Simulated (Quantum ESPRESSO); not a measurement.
System: PbS (Galena), space group Fm-3m.

Symmetry: Fm-3m, No. 225, cubic system. The conventional cell has a = 5.846 Å, b = 5.846 Å, c = 5.846 Å, α = 90.00°, β = 90.00°, γ = 90.00°. Nearest to Pb lie 6 S at 2.92 Å. S has 6 Pb at 2.92 Å nearest. Farther neighbours and most contacts between anions are not listed.

```
Pb S
1.0
    -2.92312    0.00000    2.92312
     0.00000    2.92312    2.92312
    -2.92312    2.92312    0.00000
Pb S
1 1
Cartesian
  0.0000 0.0000 0.0000
  -2.9231 2.9231 2.9231
```

Computed with Quantum ESPRESSO 7.5: DFT LDA, scalar-relativistic, plane waves, PseudoDojo norm-conserving pseudopotentials. Run with cutoff 62 Ry, 12×12×12 k-mesh, Gaussian occupations, smearing width 0.002 Ry, acoustic sum rule “simple”.

Unit eigenvectors of the mass-weighted matrix after the sum rule; no LO-TO term.

The database entry behind the starting cell differs from later determinations by our own check (about 0.1 % short), so it need not match the best structure at ambient conditions.

Question: Predict the vibrational modes at Γ.

2 atoms give 6 modes, of which three are translations at zero and 3 are optical. In the optical mode the centre of mass rests, so S takes the share M(Pb)/(M(S) + M(Pb)) = 87 % of the kinetic energy. The highest mode in this list at Γ lies at 69.4 cm⁻¹.

The modes at Γ (shares of kinetic energy by element, %):

| mode | frequency (cm⁻¹) | symmetry | Pb % | S % |
| --- | --- | --- | --- | --- |
| 1 | 0.0 | acoustic | 87 | 13 |
| 2 | 0.0 | acoustic | 87 | 13 |
| 3 | 0.0 | acoustic | 87 | 13 |
| 4 | 69.4 | T1u | 13 | 87 |
| 5 | 69.4 | T1u | 13 | 87 |
| 6 | 69.4 | T1u | 13 | 87 |

Displacements in mode 5 (69.4 cm⁻¹), the largest set to 1:
```
Pb1 -0.04 -0.15  0.00
S2   0.28  1.00  0.00
```

Wall times in the study that this comes from, which may hold more runs than are used here (LDA, PbS, 2 atoms, k-mesh 12×12×12, cutoff 62 Ry), on shared hosts:

| program | run | hardware | wall time |
| --- | --- | --- | --- |
| Quantum ESPRESSO's pw.x | SCF | 4 MPI ranks of Arm Neoverse V1 | 14 s |
| Quantum ESPRESSO's ph.x | phonons by linear response | 4 MPI ranks of Arm Neoverse V1 | 3.1 min |
| Quantum ESPRESSO's dynmat.x | zone-centre modes, IR and Raman | 1 thread of Arm Neoverse V1 | 0.46 s |

Each time is that of one step. Some steps read the files of earlier runs, which need not all be listed here.

[Host names and launcher messages were left out of these logs when they were recorded.]

[Logs are printed without paths, hosts, clocks, repeated set-up lines and the standing remarks that a program may print on its own settings, such as how far it seeks lower states.]

[Hosts, paths, dates, database ids (printed as entryN), source tags and the programs' standing remarks are cut or masked in the printed files.]
